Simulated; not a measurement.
# H_i (antibonding, by P) in BP (F-43m), charge 0, part 2 of 2

Aim: the structure, spin and electronic states of H_i (antibonding, by P) in BP (F-43m) with charge 0. The model is a cell of 54 host atoms with 1 H put in.

Plane-wave PAW DFT, r2SCAN and PBEsol; relaxation and single points of a defect supercell.

So far: The starting structure; Geometry, r2SCAN.

## (2) Geometry, r2SCAN (continued)

Level of this step: plane-wave PAW DFT, r2SCAN; relaxation of all atoms of a defect supercell.

Step by step:

```
step  energy less that of the first step (eV)  largest force component (eV/Å)
   1                                   0.0000                          1.6126
   2                                  -1.2938                          0.7681
   3                                  -1.6890                          0.2120
   4                                  -1.7097                          0.0255
   5                                  -1.7088                          0.0544
   6                                  -1.7098                          0.0108
```

Relaxation step 5 was tried and not accepted.

The atoms that moved most (Å, from the sites as typed, ahead of the random displacement, the mean shift of all atoms taken out):

```
atom      dx      dy      dz  length
 H55  -0.285  -0.286  -0.287   0.495
 B17   0.025   0.005   0.005   0.026
 B29   0.005   0.025   0.005   0.026
 B33   0.005   0.005   0.025   0.026
 B35   0.011   0.011   0.011   0.018
 B11   0.006   0.006  -0.011   0.014
 B15   0.006  -0.011   0.006   0.014
 B27  -0.011   0.006   0.006   0.014
```

The largest force component ends at 0.0108 eV/Å, within the tolerance of 0.02 eV/Å. The energy fell by 1.71 eV, counted from the randomly displaced start.

Neighbours of H55 at the end:

```
atom  distance (Å)
 P10         1.934
 P46         1.975
  P4         1.977
  P8         1.978
 B17         2.271
 B29         2.272
 B33         2.272
 B11         2.301
 B15         2.301
 B27         2.302
```

## (3) Single point on the relaxed structure

This run also reports how far each state near the gap is spread, and the spin density at the nuclei.

Contents of q0_M1.point/input.yaml:

```yaml
crystal:
  checkpoint: "../q0_M1.relax.run"
  host: checkpoint
basis:
  ecutwfc: 500
  xc_grid: 2
hamiltonian:
  xc: r2scan
kpoints:
  mp_grid: { grid: [2, 2, 2], shift: [0.5, 0.5, 0.5] }
magnetization:
  spin_polarized: true
  initial_magnetization: 1
  spin_locking: { lock_magnetization: hard }
scf:
  occupations: { method: fixed }
  max_iter: 60
output:
  forces: true
  eigenvalues: true
  charged_corrections:
    epsilon: 9.31
    static_epsilon: 9.42
    defect_position: [0.189277, 0.522611, 0.522611]
  eigenstates: { localisation: true }
  populations: true
  efg: {}
checkpoint:
  read: "../q0_M1.relax.run"
  write: "../q0_M1.point.run"
  compress: false
  write_wavefunctions: false
  write_every: 100000
```

Command:

```sh
dft run input.yaml --threads 4 --pin off --max-ram 7536MiB --backend cpu --events-out ev --progress --plain --runs-dir out
```

Numbers of over 12 decimals in the logs are rounded to 6 here.

Log:

```text
[...]
crystal.checkpoint: the structure is that of <dir>, a `relax` run, at its step 6: its result, under r2scan at a charge of 0 e; 55 atoms read, 0 with a starting moment; crystal.structure_sha256 for this input is
[...]
Crystal: 55 atoms, lattice volume = 630.197 Å³
Basis set: ecut = 500 eV, 16049 PW (Γ), exchange–correlation on 144×144×144 points (8 copies of the dense FFT grid, shifted against one another)
Bands: 164, of which v1, the nominal top of the filled ones, is band 109 counted from 1 (108 counted from 0)
Symmetry: 1 space group operations
[...]
k-points: 4 of 8 (time reversal used)
[...]
Stability of the state it starts from, as read at its close in the collinear treatment: not read, because the mixer in use, unlike msr1, does not test its closes by its own steps (another_mixer); its run was given moments
Starting moments: Σ|m| = 1 μB on 55 of 55 sites; this step starts from the density that it was given
[...]
SCF iter   1: F=—  HF=-24763.533652 eV  |F-HF|=—  |Δ(HF+E_count)|=         —  Δρ=5.86e-7 (↑5.74e-7 ↓5.86e-7)  dr2=4.36e-9  dr2_τ=5.13e-11  dr2_m=4.39e-11  M=1.000 μB ∫|m|=1.175 μB  β_m=1.20  ethr=6.36e-12  ⟨swp⟩=3.5  Hψ=3083  notcnv=0
[...]
SCF iter   2: F=-24763.533652 eV  HF=-24763.533652 eV  |F-HF|=3.99e-9  |Δ(HF+E_count)|=   3.32e-9  Δρ=4.44e-7 (↑4.37e-7 ↓4.44e-7)  dr2=2.57e-9  dr2_τ=2.83e-11  dr2_m=5.10e-12  M=1.000 μB ∫|m|=1.175 μB  ethr=2.01e-12  ⟨swp⟩=2.0  Hψ=2210  notcnv=0
SCF 1 converged in 2 iterations: F = -24763.533652 eV  dr2 = 2.57e-9
[...]
this state was not tested for a lower state beside it, because the mixer in use, unlike msr1, does not test its closes by its own steps (another_mixer; see scf.mixing.algorithm and scf.lower_state_search)
SCF converged after 2 iterations
Magnetization: 1.0000 μB (109.0000 up, 108.0000 down)
Absolute magnetization: 1.1773 μB (∫|ρ↑−ρ↓|, with the PAW one-centre terms)
[...]
Per-site moments (μB) at R_I (Å): [(0.00124759, 0.809387), (0.00170752, 0.808200), (0.00236343, 0.810383), [... 52 left out ...]
Free energy (F): -24763.533652 eV
[...]
Internal energy: -24763.533652 eV  (E = F + TS)
E sigma→0 (E₀):  -24763.533652 eV
Fermi energy:    9.045955 (↑ 9.023252, ↓ 9.045955) eV
[...]
--- Forces (eV/Å), atoms counted from 1 ---
  atom   1  B     -0.00399487    -0.00465556    -0.00523683
  atom   2  P      0.00413510     0.00655589     0.00694971
  [... 1 atom left out ...]
  atom   4  P      0.00507359     0.00976351     0.00523753
  [... 3 atoms left out ...]
  atom   8  P      0.00501002     0.00368367     0.01052874
  [... 1 atom left out ...]
  atom  10  P      0.00935969     0.00812743     0.00863452
  [... 4 atoms left out ...]
  atom  15  B     -0.00635107    -0.00150925    -0.00631577
  [... 1 atom left out ...]
  atom  17  B     -0.00687549    -0.00865970    -0.00884280
  [... 9 atoms left out ...]
  atom  27  B     -0.00267290    -0.00598243    -0.00688602
  [... 1 atom left out ...]
  atom  29  B     -0.00819948    -0.00555754    -0.00868966
  [... 3 atoms left out ...]
  atom  33  B     -0.00828620    -0.00815439    -0.00600765
  [... 12 atoms left out ...]
  atom  46  P      0.01075618     0.00468366     0.00551414
  [... 8 atoms left out ...]
  atom  55  H     -0.00114718    -0.00078339    -0.00045870
  max |Σ_I F_I| component: 5.71e-3 eV/Å
--- PAW observables at the nuclei: V_zz in 10²¹ V/m², potentials from the cell's mean, atoms counted from 1 ---
  [... 6 lines on atoms farther from the defect left out ...]
  atom   4  P  V_zz =    +0.519468   η = 0.4693   by run symmetry: allowed
            electrostatic potential = -1495.134248 V   contact ρ = 15991.086870 e/Å³   contact ρ_s (e/Å³): all electrons +0.421398, valence +0.425868
  [... 6 lines on atoms farther from the defect left out ...]
  atom   8  P  V_zz =    +0.518911   η = 0.4696   by run symmetry: allowed
[...]
atom  10  P  V_zz =    +0.930907   η = 0.0027   by run symmetry: allowed
[...]
atom  15  B  V_zz =    -0.093216   η = 0.1839   by run symmetry: allowed
[...]
atom  17  B  V_zz =    -0.143904   η = 0.3318   by run symmetry: allowed
[...]
atom  27  B  V_zz =    -0.092534   η = 0.1848   by run symmetry: allowed
[...]
atom  29  B  V_zz =    -0.143040   η = 0.3318   by run symmetry: allowed
[...]
atom  33  B  V_zz =    -0.142840   η = 0.3318   by run symmetry: allowed
[...]
atom  46  P  V_zz =    +0.524857   η = 0.4674   by run symmetry: allowed
[...]
atom  55  H  V_zz =    +0.036628   η = 0.0532   by run symmetry: allowed
[...]
--- Band table (eV; the first three rows and the last of 8) ---
[...]
[... further k-points left out ...]
--- Löwdin populations: 55 sites ---
  site symbol       q [e]    m [muB]
     0      B      3.6886     0.0030
     1      P      4.2421     0.0022
  [... 1 atom left out ...]
     3      P      4.2566    -0.0153
  [... 3 atoms left out ...]
     7      P      4.2566    -0.0153
  [... 1 atom left out ...]
     9      P      4.2573    -0.0194
  [... 4 atoms left out ...]
    14      B      3.6807     0.0284
  [... 1 atom left out ...]
    16      B      3.6795     0.0343
  [... 9 atoms left out ...]
    26      B      3.6808     0.0283
  [... 1 atom left out ...]
    28      B      3.6796     0.0341
  [... 3 atoms left out ...]
    32      B      3.6796     0.0340
  [... 12 atoms left out ...]
    45      P      4.2567    -0.0154
  [... 8 atoms left out ...]
    54      H      0.9720     0.5082
  spilling = 0.008503 (of n_electrons = 217.000000)
```

Elapsed: 57 s, on 4 threads of Arm Neoverse V1, shared host; peak memory 3 GiB; 3.7 min of CPU time.

From eigenstates.tsv, first k-point; energies on the run's zero. The participation number counts the atoms that a state is spread over, of 55; bands count from 0.

```
spin  band  energy (eV)  occupation  participation  largest share on  share
down   102        7.717        1.00           47.0               B25   0.03
down   103        8.084        1.00           54.2               B23   0.02
down   104        8.084        1.00           54.2               B53   0.02
down   105        8.273        1.00           54.2               B35   0.02
down   106        9.046        1.00           54.0               B23   0.02
down   107        9.046        1.00           54.0               B53   0.02
down   108        9.634        0.00            9.7               H55   0.29
down   109       11.088        0.00           54.2               P38   0.02
down   110       11.089        0.00           54.2               P38   0.02
down   111       11.239        0.00           51.2               P38   0.03
down   112       11.437        0.00           52.0               P26   0.03
  up   103        8.064        1.00           54.3               B23   0.02
  up   104        8.064        1.00           54.3               B53   0.02
  up   105        8.219        1.00           44.7               H55   0.06
  up   106        8.376        1.00           15.2               H55   0.22
  up   107        9.023        1.00           53.9               B23   0.02
  up   108        9.023        1.00           53.9               B37   0.02
  up   109       11.073        0.00           54.2               P38   0.02
  up   110       11.074        0.00           54.2               P38   0.02
  up   111       11.205        0.00           51.5               P38   0.03
  up   112       11.421        0.00           52.0               P26   0.03
  up   113       11.421        0.00           52.0               P14   0.03
```

Under r2SCAN at the first k-point of a 2×2×2 shifted mesh, the highest filled state is spin down, spread over 54 of 55 atoms, and the lowest empty one, 0.59 eV above it, is spin down, spread over 10 of 55 atoms.

Valence electrons by atom (Löwdin), nearest atoms first, with the excess over far atoms of the same element, which can also hold differences between inequivalent host sites (the log counts sites from 0):

```
atom  distance from the centre (Å)  electrons  excess
 H55                          0.49      0.972       -
 P10                          1.44      4.257   0.013
 B33                          2.03      3.680  -0.009
 B17                          2.03      3.679  -0.009
 B29                          2.04      3.680  -0.009
  P8                          2.19      4.257   0.013
 P46                          2.19      4.257   0.013
  P4                          2.20      4.257   0.013
```

The largest moments in the atoms' spheres: H55 0.39, B35 0.04, B53 0.03, B23 0.03, B31 0.03, B17 0.02 μB.

Contact couplings A = (2/3) μ0 ge μB gN μN ρs / (2S h), for each element's most abundant magnetic isotope:

```
atom  isotope  distance from the centre (Å)  contact spin density (e/Å³)  A (MHz)
 H55       1H                          0.49                         1.50    993.4
 P46      31P                          2.19                        0.423    113.5
  P4      31P                          2.20                        0.421    113.1
  P8      31P                          2.19                        0.421    112.9
 P10      31P                          1.44                        0.372    100.0
 B35      11B                          3.42                        0.191     40.5
 B53      11B                          4.14                        0.179     38.1
 B23      11B                          4.14                        0.179     38.0
 B31      11B                          4.14                        0.178     37.9
 B17      11B                          2.03                        0.153     32.4
```

## (4) Single point, PBEsol

PBEsol on the same structure is run to see how far the result rests on the functional, though not on the errors that semilocal functionals share.

Contents of q0_M1.pbesol/input.yaml:

```yaml
crystal:
  checkpoint: "../q0_M1.relax.run"
  host: checkpoint
basis:
  ecutwfc: 420
  xc_grid: 2
hamiltonian:
  xc: pbesol
kpoints:
  mp_grid: { grid: [2, 2, 2], shift: [0.5, 0.5, 0.5] }
magnetization:
  spin_polarized: true
  initial_magnetization: 1
  spin_locking: { lock_magnetization: hard }
scf:
  occupations: { method: fermi_dirac, width: 0.01 }
  max_iter: 60
output:
  forces: true
  eigenvalues: true
  charged_corrections:
    epsilon: 9.31
    static_epsilon: 9.42
    defect_position: [0.189277, 0.522611, 0.522611]
checkpoint:
  write: "../q0_M1.pbesol.run"
  compress: false
  write_wavefunctions: false
  write_every: 100000
```

Log:

```text
[...]
Crystal: 55 atoms, lattice volume = 630.197 Å³
Basis set: ecut = 420 eV, 12339 PW (Γ), exchange–correlation on 144×144×144 points (8 copies of the dense FFT grid, shifted against one another)
Bands: 164, of which v1, the nominal top of the filled ones, is band 109 counted from 1 (108 counted from 0)
Symmetry: 1 space group operations
[...]
k-points: 4 of 8 (time reversal used)
[...]
Starting moments: Σ|m| = 1 μB on 1 of 55 sites
[...]
SCF iter   1: F=—  HF=-24158.056296 eV  |F-HF|=—  |Δ(HF+E_count)|=         —  Δρ=4.46e-2 (↑4.46e-2 ↓4.40e-2)  dr2=5.29e1  dr2_m=3.55e-2  M=1.000 μB ∫|m|=1.005 μB  β_m=0.30  ethr=3.10e-3  ⟨swp⟩=7.0  Hψ=6640  notcnv=0  defer=70
[...]
atom   1  B     -0.00507521    -0.00255060    -0.00314043
  atom   2  P      0.00323449    -0.00093444    -0.00060372
  [... 1 atom left out ...]
  atom   4  P      0.03850292    -0.02480823     0.03866912
  [... 3 atoms left out ...]
  atom   8  P      0.03857409     0.03735184    -0.02425251
  [... 1 atom left out ...]
  atom  10  P     -0.02377866    -0.02486232    -0.02438460
  [... 4 atoms left out ...]
  atom  15  B     -0.00197344     0.02105829    -0.00198526
  [... 1 atom left out ...]
  atom  17  B     -0.02329837    -0.00763453    -0.00771300
  [... 9 atoms left out ...]
  atom  27  B      0.01985050    -0.00162588    -0.00266872
  [... 1 atom left out ...]
  atom  29  B     -0.00717466    -0.02193318    -0.00767261
  [... 3 atoms left out ...]
  atom  33  B     -0.00712608    -0.00711891    -0.02238005
  [... 12 atoms left out ...]
  atom  46  P     -0.02364409     0.03793277     0.03866140
  [... 8 atoms left out ...]
  atom  55  H     -0.01207983    -0.01116425    -0.01058683
  max |Σ_I F_I| component: 6.63e-7 eV/Å
--- Band table (eV; the first three rows and the last of 8) ---
[...]
[... further k-points left out ...]
[key lines of the parts left out:]
SCF converged after 9 iterations
Magnetization: 1.0000 μB (109.0000 up, 108.0000 down)
Free energy (F): -24139.937724 eV
Fermi energy:    9.174355 (↑ 9.909122, ↓ 9.169806) eV
```

It took 55 s on 4 threads; peak memory 2.4 GiB.

Reading the cycles: dr2 is the Hartree energy of the density residual (eV), the measure of convergence; HF is the Harris–Foulkes estimate of the energy, which meets the free energy F at convergence.

Under PBEsol at a 2×2×2 shifted mesh the largest force component on this structure is 0.04 eV/Å. Filled and empty levels lie 0.24 eV apart, against 0.59 eV under r2SCAN at the same k-points.

The largest moments in the atoms' spheres: H55 0.33, B35 0.03, B53 0.03, B23 0.03, B31 0.03, B17 0.02 μB.

From the caveats of place-levels on the r2SCAN run of this state at a 2×2×2 shifted mesh, each cut to its opening words:

- charge 0 (1 μB): flagged: stability check not made

## (5) What came out

```yaml
charge: 0
total_moment: 1.00 μB, locked in the input
energy_gained_in_the_first_finished_relaxation_of_this_state_as_set_up: 1.71 eV, from the start as set up
largest_displacement_from_the_places_given_at_the_start_r2scan: 0.49 Å
neighbours_of_h55_r2scan: P 1.93, P 1.98, P 1.98, P 1.98, B 2.27, B 2.27, B 2.27, B 2.30, B 2.30, B 2.30 Å
highest_filled_state_at_the_first_k_point: spin down, spread over 54 of 55 atoms
lowest_empty_state_at_the_first_k_point: 0.59 eV above it, spin down, spread over 10 of 55 atoms
largest_moment_in_an_atom_s_sphere: 0.39 μB on H55
largest_contact_hyperfine_coupling: 993 MHz (1H, H55)
largest_moment_in_an_atom_s_sphere: 0.33 μB on H55
```

In words: At charge 0 the cell relaxes by 1.71 eV from its start (a figure that depends in part on that start) in its first finished relaxation; after the last one (r2SCAN) atoms stand up to 0.49 Å from the places given at the start; at the first k-point the highest filled state is spread over 54 of 55 atoms and the lowest empty one lies 0.59 eV above it. place-levels (r2SCAN) holds charge 0 at 1 μB, and puts (+1/0) at 0.90 eV (no change of the lowest state) and (0/−1) at 0.69 eV (no change of the lowest state) above the valence top, with a gap of 1.41 eV. The energy fell by 1.710 eV from the randomly displaced start; against the sites as typed, H55 ends farthest off, by 0.49 Å, once the mean shift is taken out. What this leaves open: r2SCAN makes the gap too small and tends to spread out bound carriers.

[Logs are printed without paths, hosts, clocks, repeated set-up lines and the standing remarks that a program may print on its own settings, such as how far it seeks lower states.]

[Hosts, paths, dates, database ids (printed as entryN), source tags and the programs' standing remarks are cut or masked in the printed files.]

[A defect's name tells the site on which it was built; relaxed atoms can leave that site.]

[For some hosts the program warned that the k-mesh of the response run may be too coarse for force constants and the static dielectric constant; such warnings are not shown here.]
